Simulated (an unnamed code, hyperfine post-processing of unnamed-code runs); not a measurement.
# From spin density to shift: 7Li in LiVP2O7

A spin-polarised calculation (DFT, PBEsol+U, plane-wave PAW, default files (PAW set soft_2), collinear spin, scalar-relativistic; the unnamed code) with all V moments parallel (S = 1 each) puts a spin density ρ↑ − ρ↓ of 0.00295 e/Å³, counted along the moments, at one Li nucleus (3 V through links of 88 to 90° (2) and 109 to 112° (2)). Take g = 2, spin-only moments and Θ = 0 K (a pure Curie law); γ/2π of 7Li is 16.5483 MHz/T.

**Task.** Find the contact field, the hyperfine constant and the contact shift at 298 K and 290 K, supposing that the crystal is a paramagnet with these local moments at both.

1. A spin density ρ_s carries a moment density μB ρ_s, and the contact field is B_c = (2μ₀/3) μB ρ_s. For 1 e/Å³ that is 7.769 T, so B_c = 0.02292 T.

2. With H = A S·I summed over the ions, A = γB_c/(2πS) = 16.5483 × 0.02292 / 1 = 0.379 MHz.

3. In a field B0 the paramagnet reaches only a fraction of saturation, M/M_sat = g μB (S + 1) B0 / [3 k_B (T − Θ)]. At 298 K this is 3.0054e-03 per tesla, or 2.83 % at 9.4 T.

4. The shift is that fraction of B_c over B0, so B0 drops out: δ = 0.02292 × 3.0054e-03 × 10⁶ = 69 ppm at 298 K.

5. At 290 K it scales by (298 − Θ)/(290 − Θ) = 1.028, to 71 ppm.

6. The sign says that the spin at the nucleus is parallel to the V moments, as where half-filled orbitals delocalise onto the site. Over this level and the 2 others of the session's ladder with the same moment and an open gap (any hybrids aside), the field runs from 0.00767 to 0.0229 T. The flip reverses only 3 of the 5 nearest couplings; if all are alike and farther ones are small, Θ would be near 16 K, and at 298 K every shift would be 1.06 times the value at Θ = 0. Orbital and pseudocontact parts are not included.

Measured cost: 3.3 min on 4 threads of Arm Neoverse V1, shared host (unnamed code, SCF and fields at the nuclei, PBEsol+U, spin-polarised, LiVP2O7, 22 atoms, k-mesh 5×4×3, cutoff 420 eV).

[Hosts, paths, dates, database ids (printed as entryN), source tags and the programs' standing remarks are cut or masked in the printed files.]
